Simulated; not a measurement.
## CaCu2S2: convergence and level of theory in optics

How far do the settings move the optical read-outs of CaCu2S2?

Main program and level: unnamed code; DFT, PBE, plane-wave PAW, default files, scalar-relativistic, independent-particle optical response without local fields.

In doubt: masses and optical values from hybrid runs of this build are listed as unsure, which bears on optical spectra.

## 1. The structure

Symmetry: P-3m1, No. 164, trigonal system. Conventional cell: a = 3.940 Å, b = 3.940 Å, c = 6.523 Å, α = 90.00°, β = 90.00°, γ = 120.00°. Nearest to Cu lie 4 S at 2.41 Å. Nearest to Ca lie 6 S at 2.81 Å. S has 4 Cu at 2.41 Å and 3 Ca at 2.81 Å nearest. Farther neighbours and most contacts between anions are not listed.

## 2. Spectrum

The spectrum is a sum over vertical transitions between filled and empty bands at the fixed density, so many empty bands are needed.

The input, input.yaml:

```yaml
crystal:
  lattice:
    - [3.9399999606, 0.0, 0.0]
    - [-1.9699999803, 3.4121400568, 0.0]
    - [0.0, 0.0, 6.523]
  atoms:
    - { symbol: Cu, position: [0.6666666667, 0.3333333333, 0.62351] }
    - { symbol: Cu, position: [0.3333333333, 0.6666666667, 0.37649] }
    - { symbol: Ca, position: [0.0, 0.0, 0.0] }
    - { symbol: S, position: [0.6666666667, 0.3333333333, 0.2537] }
    - { symbol: S, position: [0.3333333333, 0.6666666667, 0.7463] }
kpoints:
  mp_grid: { grid: [7, 7, 4] }
scf:
  occupations: { method: fixed }
hamiltonian:
  xc: pbe
  pseudopotentials: { kind: paw }
output:
  optics:
    e_range: [0, 20]
    de: 0.05
    sigma: 0.1
    nscf_kmesh: { grid: [6, 6, 4] }
    bands: { spectra_wanted_up_to: 20 }
```

Run with:

```bash
dft run input.yaml --threads 4 --pin off --max-ram 8192MiB --backend cpu --events-out ev --progress --plain --runs-dir out
```

Numbers of over 12 decimals in the logs are rounded to 6 here.

What it wrote:

```text
[...]
Crystal: 5 atoms, lattice volume = 87.694 Å³
Basis set: ecut = 420 eV, 1761 PW (Γ)
Bands: 36, of which v1, the nominal top of the filled ones, is band 30 counted from 1 (29 counted from 0)
[...]
Space group: P-3m1 (ITA 164), of the structure as read, at distance tolerance 4.4e-5 Å
k-points: 28 of 196
[...]
preconditioner: auto → Resta (q_TF=auto, 2.561 Å⁻¹)  ε∞=7.4  [insulator: Δε(μ)=1.075 eV  Ē_g=10.172 eV  n_scr=22 (ndim 8)  ℏωp=25.7 eV  f_vac=0.020  ε∞_Penn≈7.4]
[...]
SCF 1 converged in 11 iterations: F = -16876.012622 eV  dr2 = 3.49e-12
[...]
SCF converged after 11 iterations
Free energy (F): -16876.012622 eV
[...]
Fermi energy:    9.987047 eV
[...]
(head of the table of spectra)
# eps_inf(xx yy zz) = 8.672837 8.672837 9.031160
# eps_inf_bands = all
# eps_inf_summed_bands(xx yy zz) = 8.595991 8.595991 8.953952
# eps_inf_completed(xx yy zz) = 8.672837 8.672837 9.031160
# k_sum = mesh_cells
# eps2_relative_error = 0.0006
# eps_inf_relative_error = 0.0037
# f_sum_n_eff(xx yy zz) = 25.770427 25.770427 25.766660 of n_electrons = 60.000000
# f_sum_n_eff_momentum_only(xx yy zz) = 25.268830 25.268830 25.311986
# n_bands = 77
# n_bands_set_by = photon_energy
# valid_up_to_ev = 28.015750
# evaluated_top_ev = 143.500000
# all_electron_strengths = true
# band_completion = completed
# lanczos_steps = 9
# wanted_up_to_ev = 20.000000
# change_inside_cells = 0.0013 (estimated)
```

Elapsed: 82 s, on 4 threads of Arm Neoverse V1, shared host; peak memory 1.2 GiB.

Numbers from this step:

* electronic dielectric constant ε∞, mean over x, y and z (by symmetry where fewer were run): 8.792
* absorption onset, first axis (α over 10⁴ cm⁻¹, or the direct gap if that lies higher): 1.173 eV
* main peak of Im epsilon, first axis: 3.562 eV
* photocurrent from vertical transitions in a film 500 nm thick on a perfect mirror (two passes), AM1.5G, no front reflection, all carriers collected: 39.89 mA/cm²
* least direct gap on the mesh: 1.077 eV
* bands summed: 77
* spectra valid up to: 28.02 eV
* program's estimate of the k-sum error in Im epsilon: 0.06 %
* electrons in the f-sum: 25.77

The Im ε has structure finer than the step of the table below, so its rows give means over 1 eV, whole bins alone (the curve runs from 0 to 20 eV). Peaks (eV: height): E ∥ x or y 3.5: 10.3, 7.0: 9.13, 7.9: 7.37; E ∥ z 3.0: 14.9, 7.0: 10.6.

Table of Im ε by photon energy; means over each step:

```csv
photon energy (eV),E ∥ x or y,E ∥ z
1,0.308,0.281
2,1.82,1.66
3,7.85,10.3
4,8.18,7.46
5,6.32,7.33
6,7.27,6.67
7,8.04,8.54
8,6.82,6.03
9,4.63,4.13
10,2.20,2.37
11,1.87,1.96
12,1.74,1.71
13,1.21,1.20
14,0.979,1.02
15,0.711,0.923
16,0.737,0.822
17,0.579,0.529
18,0.517,0.323
19,0.351,0.307
```

## 3. Base functional on a coarse mesh, 5×5×3

To tell the functional's effect from that of the sum over k, the base functional is repeated as a sum at the points of a coarse mesh.

input.yaml, the sections that differ from step 2:

```yaml
kpoints:
  mp_grid: { grid: [4, 4, 2] }
scf:
  occupations: { method: fixed }
  n_extra_bands: 18
output:
  optics:
    e_range: [0, 12]
    de: 0.05
    sigma: 0.2
    nscf_kmesh: { grid: [5, 5, 3] }
    kdotp_interpolation: "off"
    bands: scf
# crystal, hamiltonian: as in step 2
```

What it wrote:

```text
[...]
Crystal: 5 atoms, lattice volume = 87.694 Å³
Basis set: ecut = 420 eV, 1761 PW (Γ)
Bands: 48, of which v1, the nominal top of the filled ones, is band 30 counted from 1 (29 counted from 0)
[...]
k-points: 8 of 32
[...]
SCF 1 converged in 11 iterations: F = -16875.982496 eV  dr2 = 3.02e-12
[...]
SCF converged after 11 iterations
Free energy (F): -16875.982496 eV
[...]
Fermi energy:    9.991419 eV
[...]
(head of the table of spectra)
# eps_inf(xx yy zz) = 9.867546 9.867546 9.270226
# eps_inf_bands = summed_by_request
# eps_inf_summed_bands(xx yy zz) = 9.867546 9.867546 9.270226
# k_sum = mesh_points (output.optics.kdotp_interpolation: off)
# eps_inf_relative_error = 0.1524
# f_sum_n_eff(xx yy zz) = 21.775806 21.775806 21.756003 of n_electrons = 60.000000
# f_sum_n_eff_momentum_only(xx yy zz) = 21.219854 21.219854 21.302255
# n_bands = 48
# valid_up_to_ev = 10.781391
# loss_band_truncation_warned_of = loss_summed_bands_xx loss_summed_bands_yy loss_summed_bands_zz
# evaluated_top_ev = 126.200000
# all_electron_strengths = true
```

It took 2.5 s on 4 threads; peak memory 0.36 GiB; 7.2 s of CPU time.

Numbers from this step:

```
electronic dielectric constant ε∞, mean over x, y and z (by symmetry where fewer were run) : 9.668
bands summed                                                                               : 48
spectra valid up to                                                                        : 10.78 eV
electrons in the f-sum                                                                     : 21.78
```

The sum runs over mesh points 0.37 Å⁻¹ apart with no interpolation, so peaks are partly noise of the mesh, and static values can be far off.

The runs together, line E ∥ x or y. Table of Im ε, E ∥ x or y by photon energy; read off at these points:

```csv
photon energy (eV),base run,"base functional on a coarse mesh, 5×5×3"
0.00,0,0
0.50,0,0.00139
1.00,0.0486,4.87
1.50,0.953,0.0638
2.00,1.49,2.14
2.50,4.77,6.97
2.90,8.88,9.49
3.00,8.45,9.57
3.15,7.77,10.2
3.50,10.0,9.28
4.00,7.86,4.77
4.50,7.75,8.93
4.60,8.15,8.07
5.00,5.93,7.06
5.50,4.75,5.36
5.85,7.52,9.43
6.00,8.09,8.12
6.50,8.65,8.76
7.00,9.10,6.26
7.50,6.19,6.87
7.90,7.37,8.05
8.00,7.31,8.15
8.50,5.86,5.87
9.00,4.87,4.70
9.50,2.80,2.29
10.00,2.11,2.43
10.50,1.95,2.38
11.00,1.84,-
11.50,1.86,-
12.00,1.66,-
12.50,1.56,-
13.00,1.22,-
13.50,1.08,-
14.00,0.987,-
14.50,0.821,-
15.00,0.674,-
15.50,0.740,-
16.00,0.773,-
16.50,0.618,-
17.00,0.582,-
17.50,0.536,-
18.00,0.544,-
18.50,0.415,-
19.00,0.349,-
19.50,0.294,-
20.00,0.282,-
```

ε∞ goes from 8.79 to 9.67 and the least direct gap stays at 1.08 eV, in 3.0 % of the base run's time. The lines are 0.2 eV wide here and 0.1 eV there, which moves peaks by itself. This run lacks the estimate for the higher bands; the summed bands alone gave 8.72 in the other.

## 4. Hybrid HSE06

A hybrid functional mixes in exact exchange, which opens the gap towards quasiparticle values at a higher cost.

This step: DFT, HSE06, plane-wave PAW, default files, scalar-relativistic, independent-particle optical response without local fields.

Edit input.yaml of step 3 so:

```diff
@@ -17,3 +17,3 @@
 hamiltonian:
-  xc: pbe
+  xc: hse06
   pseudopotentials: { kind: paw }
@@ -25,3 +25,2 @@
     nscf_kmesh: { grid: [5, 5, 3] }
-    kdotp_interpolation: "off"
     bands: scf
```

What it wrote:

```text
[...]
Crystal: 5 atoms, lattice volume = 87.694 Å³
Basis set: ecut = 420 eV, 1761 PW (Γ)
Bands: 48, of which v1, the nominal top of the filled ones, is band 30 counted from 1 (29 counted from 0)
[...]
k-points: 8 of 32
[...]
SCF 4 converged in 4 iterations: F = -16876.580268 eV  dr2 = 6.11e-12
[...]
Free energy (F): -16876.580268 eV
[...]
Fermi energy:    9.158012 eV
[...]
(head of the table of spectra)
# eps_inf(xx yy zz) = 6.061432 6.061432 6.103128
# eps_inf_bands = summed_by_request
# eps_inf_summed_bands(xx yy zz) = 6.061432 6.061432 6.103128
# k_sum = mesh_points (a hybrid's exchange is known at the k-points alone)
# f_sum_n_eff(xx yy zz) = 24.158618 24.158618 24.220486 of n_electrons = 60.000000
# f_sum_n_eff_momentum_only(xx yy zz) = 18.447744 18.447744 18.531922
# n_bands = 48
# valid_up_to_ev = 8.246190
[...]
# evaluated_top_ev = 133.200000
# all_electron_strengths = true
```

Elapsed: 5.1 min, on 4 threads; peak memory 1.1 GiB; 20 min of CPU time.

Numbers from this step:

| Quantity | Value |
| --- | --- |
| electronic dielectric constant ε∞, mean over x, y and z (by symmetry where fewer were run) | 6.075 |
| least direct gap on the mesh | 2.394 eV |
| spectra valid up to | 8.246 eV |
| electrons in the f-sum | 24.16 |

The sum runs over mesh points 0.37 Å⁻¹ apart with no interpolation, so peaks are partly noise of the mesh and static values carry its error.

The runs together, line E ∥ x or y. Table of Im ε, E ∥ x or y by photon energy; read off at these points:

```csv
photon energy (eV),yardstick,hybrid HSE06
0.250,0,0
0.500,0.00139,0
0.750,0.392,0
1.000,4.87,0
1.250,2.66,0
1.500,0.0638,0
1.750,0.0724,5.7e-5
2.000,2.14,0.0375
2.250,4.33,1.08
2.500,6.97,1.36
2.750,9.70,0.0759
3.000,9.57,4.7e-4
3.150,10.2,0.0143
3.250,9.83,0.104
3.500,9.28,1.84
3.750,6.02,4.61
4.000,4.77,5.50
4.250,7.88,6.33
4.400,9.30,5.73
4.500,8.93,6.83
4.750,7.56,7.62
5.000,7.06,8.47
5.050,6.63,8.73
5.250,5.76,5.81
5.500,5.36,3.61
5.750,8.68,5.37
5.850,9.43,6.65
6.000,8.12,7.76
6.050,7.56,7.81
6.250,6.75,7.30
6.500,8.76,6.57
6.550,8.79,6.77
6.750,7.16,6.42
7.000,6.26,5.49
7.250,6.88,6.09
7.500,6.87,5.81
7.750,8.15,6.00
8.000,8.15,6.19
8.100,8.22,6.66
8.250,7.71,-
8.500,5.87,-
8.750,5.15,-
9.000,4.70,-
9.250,3.28,-
9.500,2.29,-
9.750,2.37,-
10.000,2.43,-
10.250,2.13,-
10.500,2.38,-
10.750,1.77,-
```

Against “base functional on a coarse mesh, 5×5×3”: ε∞ goes from 9.67 to 6.08 and the least direct gap goes from 1.08 to 2.39 eV, at 125 times that run's time.

## 5. Functional LDA

Another local or semilocal functional on the same cell shows how much of the result is the choice of functional.

This step: DFT, LDA, plane-wave PAW, default files, scalar-relativistic, independent-particle optical response without local fields.

Edit input.yaml of step 4 so:

```diff
@@ -12,8 +12,7 @@
 kpoints:
-  mp_grid: { grid: [4, 4, 2] }
+  mp_grid: { grid: [7, 7, 4] }
 scf:
   occupations: { method: fixed }
-  n_extra_bands: 18
 hamiltonian:
-  xc: hse06
+  xc: lda
   pseudopotentials: { kind: paw }
@@ -21,6 +20,6 @@
   optics:
-    e_range: [0, 12]
+    e_range: [0, 20]
     de: 0.05
-    sigma: 0.2
-    nscf_kmesh: { grid: [5, 5, 3] }
-    bands: scf
+    sigma: 0.1
+    nscf_kmesh: { grid: [6, 6, 4] }
+    bands: { spectra_wanted_up_to: 20 }
```

What it wrote:

```text
[...]
Crystal: 5 atoms, lattice volume = 87.694 Å³
Basis set: ecut = 420 eV, 1761 PW (Γ)
Bands: 36, of which v1, the nominal top of the filled ones, is band 30 counted from 1 (29 counted from 0)
[...]
k-points: 28 of 196
[...]
SCF 1 converged in 12 iterations: F = -16628.020594 eV  dr2 = 7.59e-13
[...]
SCF converged after 12 iterations
Free energy (F): -16628.020594 eV
[...]
Fermi energy:    9.651347 eV
[...]
(head of the table of spectra)
# eps_inf(xx yy zz) = 9.143058 9.143058 9.496884
# eps_inf_bands = all
# eps_inf_summed_bands(xx yy zz) = 9.065433 9.065433 9.418874
# eps_inf_completed(xx yy zz) = 9.143058 9.143058 9.496884
# k_sum = mesh_cells
# eps2_relative_error = 0.0006
# eps_inf_relative_error = 0.0037
# f_sum_n_eff(xx yy zz) = 25.719402 25.719402 25.713258 of n_electrons = 60.000000
# f_sum_n_eff_momentum_only(xx yy zz) = 25.374955 25.374955 25.417436
# n_bands = 77
# n_bands_set_by = photon_energy
# valid_up_to_ev = 27.932244
# evaluated_top_ev = 142.600000
# all_electron_strengths = true
# band_completion = completed
# lanczos_steps = 9
# wanted_up_to_ev = 20.000000
# change_inside_cells = 0.0013 (estimated)
```

The job ended after 82 s (4 threads; peak memory 1.2 GiB).

Numbers from this step:

| Property | Result |
| --- | --- |
| electronic dielectric constant ε∞, mean over x, y and z (by symmetry where fewer were run) | 9.261 |
| absorption onset, first axis (α over 10⁴ cm⁻¹, or the direct gap if that lies higher) | 1.048 eV |
| main peak of Im epsilon, first axis | 3.524 eV |
| photocurrent from vertical transitions in a film 500 nm thick on a perfect mirror (two passes), AM1.5G, no front reflection, all carriers collected | 45.12 mA/cm² |
| least direct gap on the mesh | 0.9540 eV |
| bands summed | 77 |
| spectra valid up to | 27.93 eV |
| electrons in the f-sum | 25.72 |

The runs together, line E ∥ x or y. Im ε, E ∥ x or y against photon energy; read off at these points:

```csv
photon energy (eV),base run,functional LDA
0.0,0,0
1.0,0.0486,0.430
2.0,1.49,1.87
3.0,8.45,8.33
3.5,10.0,10.7
3.6,10.2,10.3
4.0,7.86,8.33
4.6,8.15,8.35
5.0,5.93,6.13
6.0,8.09,8.52
7.0,9.10,9.01
8.0,7.31,7.22
9.0,4.87,4.62
10.0,2.11,2.11
11.0,1.84,1.78
12.0,1.66,1.63
13.0,1.22,1.14
14.0,0.987,0.929
15.0,0.674,0.682
16.0,0.773,0.752
17.0,0.582,0.577
18.0,0.544,0.517
19.0,0.349,0.353
20.0,0.282,0.278
```

ε∞ goes from 8.79 to 9.26, the least direct gap goes from 1.08 to 0.954 eV, the onset goes from 1.17 to 1.05 eV and the main peak goes from 3.56 to 3.52 eV, at about the same cost.

[end of part 1 of 2]

[Logs are printed without paths, hosts, clocks, repeated set-up lines and the standing remarks that a program may print on its own settings, such as how far it seeks lower states.]

[Hosts, paths, dates, database ids (printed as entryN), source tags and the programs' standing remarks are cut or masked in the printed files.]
